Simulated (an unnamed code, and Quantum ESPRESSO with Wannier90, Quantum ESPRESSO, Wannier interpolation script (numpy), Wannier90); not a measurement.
**CaPd: Hall conductivities by two programs**

The same cell of CaPd goes through two programs. Which numbers are robust?

Method: PBEsol, plane waves, spinors with spin–orbit coupling; Wannier interpolation on the unnamed code's states, and Quantum ESPRESSO with Wannier90.

In doubt: a PseudoDojo file used here is known to give poor structures and forces (steps 5, 6, 7, 8), which bears on pressures, cells, forces and phonons.

## 1. The starting structure

Symmetry: Pm-3m, No. 221, cubic system. Conventional cell: a = 3.506 Å, b = 3.506 Å, c = 3.506 Å, α = 90.00°, β = 90.00°, γ = 90.00°. Ca has 8 Pd at 3.04 Å nearest. Nearest to Pd lie 8 Ca at 3.04 Å. Farther neighbours are not listed.

The cell is taken from the Materials Project. The cell comes from a database of computed structures and need not be a phase that has been made.

## 2. Self-consistent run, the unnamed code

A spin Hall current needs spin–orbit coupling here, so the states are spinors from the start. The run fixes the density and the energy scale for the windows of the Wannier step. A path through the zone is solved too, as a test for the model.

Input file input.yaml:

```yaml
crystal:
  lattice:
    - [3.50568548, 0.0, 0.0]
    - [0.0, 3.50568548, 0.0]
    - [0.0, 0.0, 3.50568548]
  atoms:
    - { symbol: Ca, position: [0.0, 0.0, 0.0] }
    - { symbol: Pd, position: [0.5, 0.5, 0.5] }
kpoints:
  mp_grid: { grid: [6, 6, 6] }
  band_path:
    path:
      - [0.0, 0.0, 0.0]
      - [0.0, 0.5, 0.0]
      - [0.5, 0.5, 0.0]
      - [0.0, 0.0, 0.0]
      - [0.5, 0.5, 0.5]
      - [0.0, 0.5, 0.0]
    npoints: 15
scf:
  occupations: { method: cold, width: 0.001 }
  n_extra_bands: 26
  max_iter: 120
hamiltonian:
  xc: pbesol
magnetization:
  noncollinear: true
  spin_orbit: true
output:
  write_bands: true
  eigenvalues: true
checkpoint:
  write: ck
```

Launch:

```sh
> dft run input.yaml --threads 2 --pin off --max-ram 6144MiB --backend cpu --events-out ev --progress --plain --runs-dir out
```

Numbers of over 12 decimals in the logs are rounded to 6 here.

The log of the run:

```text
scf.n_extra_bands = 26 over 28 filled bands (N_el = 28.0): the run solves 54 bands
Engine: dft, aarch64-unknown-linux-gnu
Pseudopotentials: kind: paw_fr
Pseudopotential: Ca, paw_fr, valence charge 10, recommended cutoff 420 eV (normal), Ca.paw#standard-fr
Pseudopotential: Pd, paw_fr, valence charge 18, recommended cutoff 420 eV (normal), Pd.paw#standard-fr
Functional definition: PBEsol
[...]
k-point 0: bands = [... 24 lower, 9.6013, 9.6013, 9.8548, 9.8548, 14.6394, 14.6394, 14.6394, 14.6394, ... 22 higher]
  k-point 1: bands = [... 24 lower, 9.5976, 9.5976, 9.8331, 9.8331, 14.4262, 14.4262, 14.4618, 14.4618, ... 22 higher]
  k-point 2: bands = [... 24 lower, 9.5420, 9.5420, 9.8496, 9.8496, 12.9391, 12.9391, 14.0841, 14.0841, ... 22 higher]
  k-point 19: bands = [... 24 lower, 10.3020, 10.3020, 11.9287, 11.9287, 12.1337, 12.1337, 12.1337, 12.1337, ... 22 higher]
[key lines of the parts left out:]
SCF converged after 10 iterations
Magnetization: |M| = 0.0000 μB,  M = (+0.0000, +0.0000, +0.0000) μB
Free energy (F): -8703.621790 eV
Fermi energy:    11.403373 eV
```

Run time: 16 s. Hardware: 2 threads of Arm Neoverse V2, shared host; peak memory 0.5 GiB; 26 s of CPU time.

Numbers from this step:

| Quantity | Value |
| --- | --- |
| Fermi energy | 11.40 eV |

The run, held to time reversal, converged; its Fermi energy lies at 11.40 eV on this program's zero.

## 3. Overlaps and projections

The dense sums are done on a tight-binding model made from this coarse mesh. The frozen window covers the Fermi energy, where the model has to be best; the outer window reaches high to give the trial orbitals states to project on.

Trial orbitals: Ca 4s, Ca 4p, Ca 3d, Pd 5s, Pd 5p and Pd 4d (36 spinor functions). The windows are counted from the Fermi energy of the run before: outer to 32.1 eV above it, frozen to 3.0 eV.

input.yaml, the sections that differ from step 2:

```yaml
kpoints:
  mp_grid: { grid: [6, 6, 6] }
checkpoint:
  read: ck
output:
  wannier:
    kmesh: [4, 4, 4]
    projections:
      - { species: Ca, l: s, shell: 4 }
      - { species: Ca, l: p, shell: 4 }
      - { species: Ca, l: d, shell: 3 }
      - { species: Pd, l: s, shell: 5 }
      - { species: Pd, l: p, shell: 5 }
      - { species: Pd, l: d, shell: 4 }
    seedname: w
    disentanglement: { window: [6.24, 43.54], frozen_window: [6.24, 14.4] }
# crystal, scf, hamiltonian, magnetization: as in step 2
```

The log of the run:

```text
Ca: the file doesn't list 3d, so it is added from the neutral free atom; the dataset's partial waves leave at most 8.5e-3 of an orbital's norm unspanned inside its sphere
Ca: the file doesn't list 4p, so it is added from the neutral free atom; the dataset's partial waves leave at most 1.1e-3 of an orbital's norm unspanned inside its sphere
[...]
k-point 0: bands = [... 24 lower, 9.6012, 9.6012, 9.8548, 9.8548, 14.6394, 14.6394, 14.6394, 14.6394, ... 22 higher]
  k-point 1: bands = [... 24 lower, 9.5976, 9.5976, 9.8331, 9.8331, 14.4262, 14.4262, 14.4618, 14.4618, ... 22 higher]
  k-point 2: bands = [... 24 lower, 9.5420, 9.5420, 9.8496, 9.8496, 12.9391, 12.9391, 14.0841, 14.0841, ... 22 higher]
  k-point 19: bands = [... 24 lower, 10.3019, 10.3019, 11.9287, 11.9287, 12.1337, 12.1337, 12.1337, 12.1337, ... 22 higher]
[key lines of the parts left out:]
SCF converged after 3 iterations
Magnetization: |M| = 0.0000 μB,  M = (+0.0000, +0.0000, +0.0000) μB
Free energy (F): -8703.621790 eV
Fermi energy:    11.403361 eV
```

The job ended after 13 s (2 threads; peak memory 0.55 GiB; 24 s of CPU time).

The run warns that some states missed the solver's threshold; the test on the path below shows whether that reached the model.

The run wrote the overlaps, projections and energies for the next step.

## 4. Berry-phase sums

The spin Berry curvature peaks sharply where spin–orbit coupling splits states near the Fermi energy, so the sum is repeated on finer meshes, and a temperature smooths the occupation step.

A script picks the subspace from the projections, lowers the spread by a short descent, and takes spin and orbital operators from the orthonormalised projections. Pairs of states closer than 0.02 eV are damped in the spin and orbital sums (the key broadening serves the optics alone). Meshes are rounded to multiples of the Wannier mesh, and the results are averaged over the point group, which imposes its zeros and equalities. The tops of the windows are set anew from the energies on the Wannier mesh. The key l_leaves_out drops the listed p shells from the orbital operator. 

Input file berry.in:

```
seed = w
model = projections
fermi_energy = 11.40337
temperature = 100
threads = 2
electrons = 12
meshes = 24 24 24  48 48 48  72 72 72
reduce_mesh = true
outer_window = 6.24 43.13
frozen_window = 6.24 14.40
subspace_iterations = 15
spread_steps = 150
start = atomic
l_leaves_out = 2 5  # p shells of the metals
broadening = 0.1
bands_file = bands.tsv
path = 0 0 0  0 0.5 0  0.5 0.5 0  0 0 0  0.5 0.5 0.5  0 0.5 0
check_window = 1.5
```

Launch:

```sh
> python berry.py berry.in
```

The log of the run:

```text
Wannier interpolation of Berry-phase quantities

 bands 82, functions 36, k-points 64 (4 4 4), neighbours 6
 states in the outer window: 58 to 64; frozen: 12 to 16
 subspace: Omega_I = 34.1130 A^2 after 15 iterations; least singular value of the projections 2.50e-02; spread descent 41 steps; share on the trial orbitals 0.9837
 total spread 55.2040 A^2
   n      centre (A)                     spread (A^2)
   1    0.0000    0.0000    0.0000     1.9830
   2    0.0000    0.0000    0.0000     1.9830
   3    0.0000    0.0000    0.0000     2.6180
   4    0.0000    0.0000    0.0000     2.6180
   5    0.0000    0.0000    0.0000     2.6184
   6    0.0000    0.0000    0.0000     2.6184
[...]
sums are averaged over 96 operations of the point group (48 with time reversal)
 Fermi level of the model for 12 electrons at 100 K: 11.6065 eV (+203 meV from the typed one)

 bands on the path within 1.5 eV of the Fermi level: miss against the run's own, r.m.s. 26.5 meV, largest 120 meV (424 levels)
 model ready after 9 s

 anomalous Hall conductivity at the Fermi level (S/cm)
   mesh            T = 0: yz          zx          xy    |  T: yz          zx          xy       seconds   points summed
   24   24   24          0.0         0.0         0.0  |         0.0         0.0         0.0      17.7     13824
   48   48   48          0.0         0.0         0.0  |         0.0         0.0         0.0       6.7      5376
   72   72   72          0.0         0.0         0.0  |         0.0         0.0         0.0      18.4     14080
 mesh 24 24 24: spin Hall z:xy x:yz y:zx     153.8     153.8     153.8; orbital    -124.1    -124.1    -124.1; Nernst   0.000   0.000   0.000
 mesh 48 48 48: spin Hall z:xy x:yz y:zx     154.0     154.0     154.0; orbital    -130.1    -130.1    -130.1; Nernst   0.000   0.000   0.000
 mesh 72 72 72: spin Hall z:xy x:yz y:zx     151.4     151.4     151.4; orbital    -121.1    -121.1    -121.1; Nernst   0.000   0.000   0.000
 largest part removed by the averaging on the shifted mesh 24 24 24 (noise of model and mesh): ahc 0, shc 10, ohc 77

 at the Fermi level, T = 100 K: states below 11.994, density of states 0.766 /eV a cell
[...]
plasma energies xx yy zz (eV):    4.560    4.560    4.560
[...]
spin Hall conductivity ((hbar/e) S/cm); rows current, columns field
   x         0.0        0.0        0.0
             0.0        0.0      151.4
             0.0     -151.4        0.0
   y         0.0        0.0     -151.4
             0.0        0.0        0.0
           151.4        0.0        0.0
   z         0.0      151.4        0.0
          -151.4        0.0        0.0
             0.0        0.0        0.0
 orbital (atom-centred) Hall conductivity ((hbar/e) S/cm); rows current, columns field
   x         0.0        0.0        0.0
             0.0        0.0     -121.1
             0.0      121.1        0.0
   y         0.0        0.0      121.1
             0.0        0.0        0.0
          -121.1        0.0        0.0
   z         0.0     -121.1        0.0
           121.1        0.0        0.0
             0.0        0.0        0.0
[...]
done after 52 s
```

Elapsed: 53 s, on 2 threads; peak memory 0.34 GiB.

Counting electrons on the dense mesh moves the Fermi energy by +203 meV from the typed one; the mesh and smearing of the self-consistent run and the miss of the model all enter. All sums of the script use the moved value.

The model follows the run's bands within 1.5 eV of the Fermi energy to 26 meV r.m.s. and 120 meV at worst, inside the 50 and 400 meV that were set as limits.

On the meshes from coarse to fine the spin Hall component z:xy at 100 K reads 154, 154 and 151 (hbar/e) S/cm. The last step changes it by about 2 %, so at the Fermi energy the sum has settled for this model.

T = 100 K, mesh [72, 72, 72]. Spin Hall conductivity, z:xy = x:yz = y:zx against shift of the Fermi energy, zero at the neutral filling:

shift of the Fermi energy (eV), spin Hall conductivity, z:xy = x:yz = y:zx ((hbar/e) S/cm) and a bar from the least value:
```
    -1.50        201 #######
    -1.40        176 #######
    -1.30        160 ######
    -1.20        145 ######
    -1.10        134 ######
    -1.00        128 #####
    -0.90        127 #####
    -0.80        131 #####
    -0.65        156 ######
    -0.55        201 #######
    -0.45        345 ###########
    -0.35       1034 ##############################
    -0.25        376 ############
    -0.15        213 ########
    -0.05        164 ######
     0.00        151 ######
     0.05        144 ######
     0.15        139 ######
     0.25        150 ######
     0.35        191 #######
     0.45        185 #######
     0.55        132 #####
     0.65         91 ####
     0.80         74 ####
     0.90         69 ####
     1.00         64 ####
     1.10         58 ###
     1.20         51 ###
     1.30         35 ###
     1.40         -2 ##
     1.50        -68
```

## 5. SCF on spinors, Quantum ESPRESSO

The second program starts from the same cell.

Input file scf.in:

```
&control
  calculation = 'scf', prefix = 'w', outdir = './tmp', pseudo_dir = './pseudo'
/
&system
  ibrav = 0, nat = 2, ntyp = 2
  ecutwfc = 70
  occupations = 'smearing', smearing = 'fd', degauss = 0.003675
  nbnd = 55
  noncolin = .true., lspinorb = .true.
/
&electrons
  conv_thr = 1e-09, mixing_beta = 0.4, mixing_mode = 'TF', electron_maxstep = 100
/
CELL_PARAMETERS angstrom
 3.50568548 0.00000000 0.00000000
 0.00000000 3.50568548 0.00000000
 0.00000000 0.00000000 3.50568548
ATOMIC_SPECIES
 Ca 1.0 Ca.upf
 Pd 1.0 Pd.upf
ATOMIC_POSITIONS crystal
 Ca 0.00000000 0.00000000 0.00000000
 Pd 0.50000000 0.50000000 0.50000000
K_POINTS automatic
 4 4 4 0 0 0
```

Launch:

```sh
> OMP_NUM_THREADS=1 mpirun -n 2 pw.x -nk 2 -in scf.in > scf.out
```

The log of the run:

```text
[excerpt: banner, timings and solver notes left out]
Program PWSCF v.7.5 starts
     bravais-lattice index     =            0
     lattice parameter (alat)  =       6.6248  a.u.
     unit-cell volume          =     290.7471 (a.u.)^3
     number of atoms/cell      =            2
     number of atomic types    =            2
     number of electrons       =        28.00
     number of Kohn-Sham states=           55
[...]
Called by electrons:
     Called by c_bands:
     Called by *egterg:
     Called by h_psi:
     General routines
     Parallel routines
=------------------------------------------------------------------------------=
   JOB DONE.
=------------------------------------------------------------------------------=
=------------------------------------------------------------------------------=
   JOB DONE.
=------------------------------------------------------------------------------=
[key lines of the parts left out:]
!    total energy              =    -347.05328899 Ry
the Fermi energy is    11.5529 ev
convergence has been achieved in  11 iterations
```

Read from the output:

| Quantity | Value |
| --- | --- |
| Fermi energy | 11.55 eV |

The run, held to time reversal, converged; its Fermi energy lies at 11.55 eV on this program's zero.

## 6. States on the Wannier mesh

This interface needs every point of a uniform mesh, without symmetry, and many empty states for the outer window.

Input file nscf.in:

```
&control
  calculation = 'nscf', prefix = 'w', outdir = './tmp', pseudo_dir = './pseudo', verbosity = 'low'
/
&system
  ibrav = 0, nat = 2, ntyp = 2
  ecutwfc = 70
  occupations = 'smearing', smearing = 'fd', degauss = 0.003675
  nbnd = 90
  noncolin = .true., lspinorb = .true.
  nosym = .true., noinv = .true.
/
&electrons
  conv_thr = 1e-09, mixing_beta = 0.4, mixing_mode = 'TF', electron_maxstep = 100, diago_full_acc = .true.
/
CELL_PARAMETERS angstrom
 3.50568548 0.00000000 0.00000000
 0.00000000 3.50568548 0.00000000
 0.00000000 0.00000000 3.50568548
ATOMIC_SPECIES
 Ca 1.0 Ca.upf
 Pd 1.0 Pd.upf
ATOMIC_POSITIONS crystal
 Ca 0.00000000 0.00000000 0.00000000
 Pd 0.50000000 0.50000000 0.50000000
K_POINTS crystal
64
 0.0000000000 0.0000000000 0.0000000000 0.01562500
 0.0000000000 0.0000000000 0.2500000000 0.01562500
 0.0000000000 0.0000000000 0.5000000000 0.01562500
 ... (the rest of the uniform mesh)
```

Launch:

```sh
> OMP_NUM_THREADS=1 mpirun -n 2 pw.x -nk 2 -in nscf.in > nscf.out
```

The log of the run:

```text
[excerpt: banner, timings and solver notes left out]
[banner, memory and clock lines left out]
     bravais-lattice index     =            0
     lattice parameter (alat)  =       6.6248  a.u.
     unit-cell volume          =     290.7471 (a.u.)^3
     number of atoms/cell      =            2
     number of atomic types    =            2
     number of electrons       =        28.00
     number of Kohn-Sham states=           90
     kinetic-energy cutoff     =      70.0000  Ry
     charge density cutoff     =     280.0000  Ry
[...]
29.7976  29.7976  34.8125  34.8125  35.3604  35.3604  35.4131  35.4131
    35.9636  35.9636  36.1527  36.1527  36.9893  36.9893  39.1106  39.1106
    41.3438  41.3438  41.3758  41.3758  44.6061  44.6061  44.6838  44.6838
    46.8418  46.8418  46.8813  46.8813  47.4621  47.4621  48.2124  48.2124
    48.4401  48.4401
     the Fermi energy is    11.5529 ev
     (compare with:    11.5529 eV, computed in scf)
     XML data file, pseudopotentials, collected wavefunctions
```

## 7. Overlaps, projections and spin matrices

Overlaps between neighbouring points give spreads and the position operator; the spin matrices serve the spin current.

Input file pw2wan.in:

```
&inputpp
  outdir = './tmp', prefix = 'w', seedname = 'w'
  write_mmn = .true., write_amn = .true., write_spn = .true., spn_formatted = .true.
/
```

Launch:

```sh
> OMP_NUM_THREADS=1 mpirun -n 2 pw2wannier90.x -in pw2wan.in > pw2wannier90.out
```

The log of the run:

```text
[excerpt: banner, timings and solver notes left out]
[banner, memory and clock lines left out]
     Reading nscf_save data
     ./tmp/w.save/
     IMPORTANT: XC functional enforced from input :
     Exchange-correlation= PBESOL
                           (   1   4  10   8   0   0   0)
     Any further DFT definition will be discarded
     Please, verify this is what you really want
     Reading collected, re-writing distributed wavefunctions
      Spin CASE ( non-collinear )
  Wannier mode is: standalone
  -----------------
  *** Reading nnkp
  -----------------
[...]
0.000000    0.000000    0.000000  1  1  1    1.000000
[... cut ...]
  *** Compute  A projections
  Number of local k points =       64
  AMN calculated
  ---------------
  *** Compute  M
  ---------------
  Number of local k points =       64
  MMN calculated
  ------------------
  *** Compute  Spin
  ------------------
  Number of local k points =       64
  SPIN calculated
  *** Orbital terms are not computed
  *** SHC terms are not computed
  ----------------
  *** Write bands
  ----------------
  *** Plot info is not printed
  *** Parity info is not printed
  ------------
  *** Stop pp
  ------------
     Internal routines:
     Internal routines:
```

## 8. Wannier90

The subspace is chosen for smoothness across the zone with the frozen states kept; with no localisation steps the functions are the projections of the trial orbitals on that subspace.

Input file w.win:

```
num_wann = 36
num_bands = 74
exclude_bands = 1-16
dis_win_max = 45.61
dis_froz_max = 14.55
dis_num_iter = 100
dis_conv_tol = 1e-7
dis_mix_ratio = 0.8
num_iter = 0
conv_tol = 1e-6
conv_window = 4
num_print_cycles = 50
guiding_centres = true
spinors = true
spn_formatted = true
write_u_matrices = true
begin projections
f=0.000000,0.000000,0.000000:s;p;d
f=0.500000,0.500000,0.500000:s;p;d
end projections
begin unit_cell_cart
ang
 3.50568548 0.00000000 0.00000000
 0.00000000 3.50568548 0.00000000
 0.00000000 0.00000000 3.50568548
end unit_cell_cart
begin atoms_frac
Ca 0.00000000 0.00000000 0.00000000
Pd 0.50000000 0.50000000 0.50000000
end atoms_frac
mp_grid = 4 4 4
begin kpoints
 0.0000000000 0.0000000000 0.0000000000
 0.0000000000 0.0000000000 0.2500000000
 0.0000000000 0.0000000000 0.5000000000
 ... (the rest of the uniform mesh)
end kpoints
```

Launch:

```sh
> OMP_NUM_THREADS=1 mpirun -n 2 wannier90.x w > wannier90.out
```

The log of the run:

```text
[excerpt: banners, tables of k-points and intermediate centres left out]
                                    SYSTEM
                                    ------
                              Lattice Vectors (Ang)
                    a_1     3.505685   0.000000   0.000000
                    a_2     0.000000   3.505685   0.000000
                    a_3     0.000000   0.000000   3.505685
                   Unit Cell Volume:      43.08428  (Ang^3)
                        Reciprocal-Space Vectors (Ang^-1)
                    b_1     1.792284   0.000000   0.000000
[...]
 All done: wannier90 exiting
```

This step gave:

```yaml
gauge_invariant_spread: 32.78 Å²
diagonal_spread: 6.52e-5 Å²
off_diagonal_spread: 23.04 Å²
total_spread: 55.82 Å²
```

Interpolated by postw90 (geninterp) along a path through the zone, the model misses the run's bands near the Fermi energy by 30 meV r.m.s. (156 meV at most).

(Part 1 of 2 ends here.)

[Logs and program files are shortened in this print: banners, set-up blocks, solver, clock and traceback lines can be left out without a mark of their own.]

[Logs are printed without paths, hosts, clocks, repeated set-up lines and the standing remarks that a program may print on its own settings, such as how far it seeks lower states.]

[Hosts, paths, dates, database ids (printed as entryN), source tags and the programs' standing remarks are cut or masked in the printed files.]

[Where a cell is said to come from a database of computed structures, the database is the Materials Project.]

[Lattice constants of own cells that a recipe calls measured were typed without a cited source.]
